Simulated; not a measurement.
Consider Gd2BF, space group R-3m.

```
Gd B F
1.0
     1.89892    1.09634    6.02227
    -1.89892    1.09634    6.02227
     0.00000   -2.19269    6.02227
Gd B F
2 1 1
Cartesian
  0.0000 0.0000 13.6644
  0.0000 0.0000 4.4024
  0.0000 0.0000 9.0334
  0.0000 0.0000 0.0000
```

Computed with an electronic-structure code: PBE with U = 3.6 eV on Gd f; plane-wave spin-polarised DFT, collinear, default PAW files, self-consistent single point. Run with cutoff 420 eV, 12×12×12 k-mesh, Fermi-Dirac occupations, smearing width 0.1 eV, initial order antiferro +-, supercell matrix ([1, 0, 0], [0, 1, 0], [0, 0, 1]), start orbitals atoms, PAW set soft 2, starting moments 7 -7 0 0 μB. Functional: PBE with U = 3.6 eV on Gd f. The 4f shell is half filled, so it carries no orbital moment to first order.

Give the site moment at this level of theory.

By Hund's rule a half-filled 4f shell holds seven parallel spins, so Gd carries about 7 μB. Opposed moments of equal size cancel, so the cell has no net moment. Symmetry leaves 3 kinds of site among the 4 atoms, and equivalent atoms carry values of equal size. Of the site moment by atom, the largest in size is 6.99 μB, on Gd1.

Site moment by atom:

| atom | site moment (μB) |
| --- | --- |
| Gd1 | 6.99 |
| Gd2 | -6.99 |
| B3 | 0.00 |
| F4 | 0.00 |

Measured cost: 81 s on 2 threads of Arm Neoverse V2, shared host (SCF, PBE+U, spin-polarised, Gd2BF, 4 atoms, k-mesh 12×12×12, cutoff 420 eV).

[Logs and program files are shortened in this print: banners, set-up blocks, solver, clock and traceback lines can be left out without a mark of their own.]

[Logs are printed without paths, hosts, clocks, repeated set-up lines and the standing remarks that a program may print on its own settings, such as how far it seeks lower states.]

[Hosts, paths, dates, database ids (printed as entryN), source tags and the programs' standing remarks are cut or masked in the printed files.]

[Where a cell is said to come from a database of computed structures, the database is the Materials Project.]
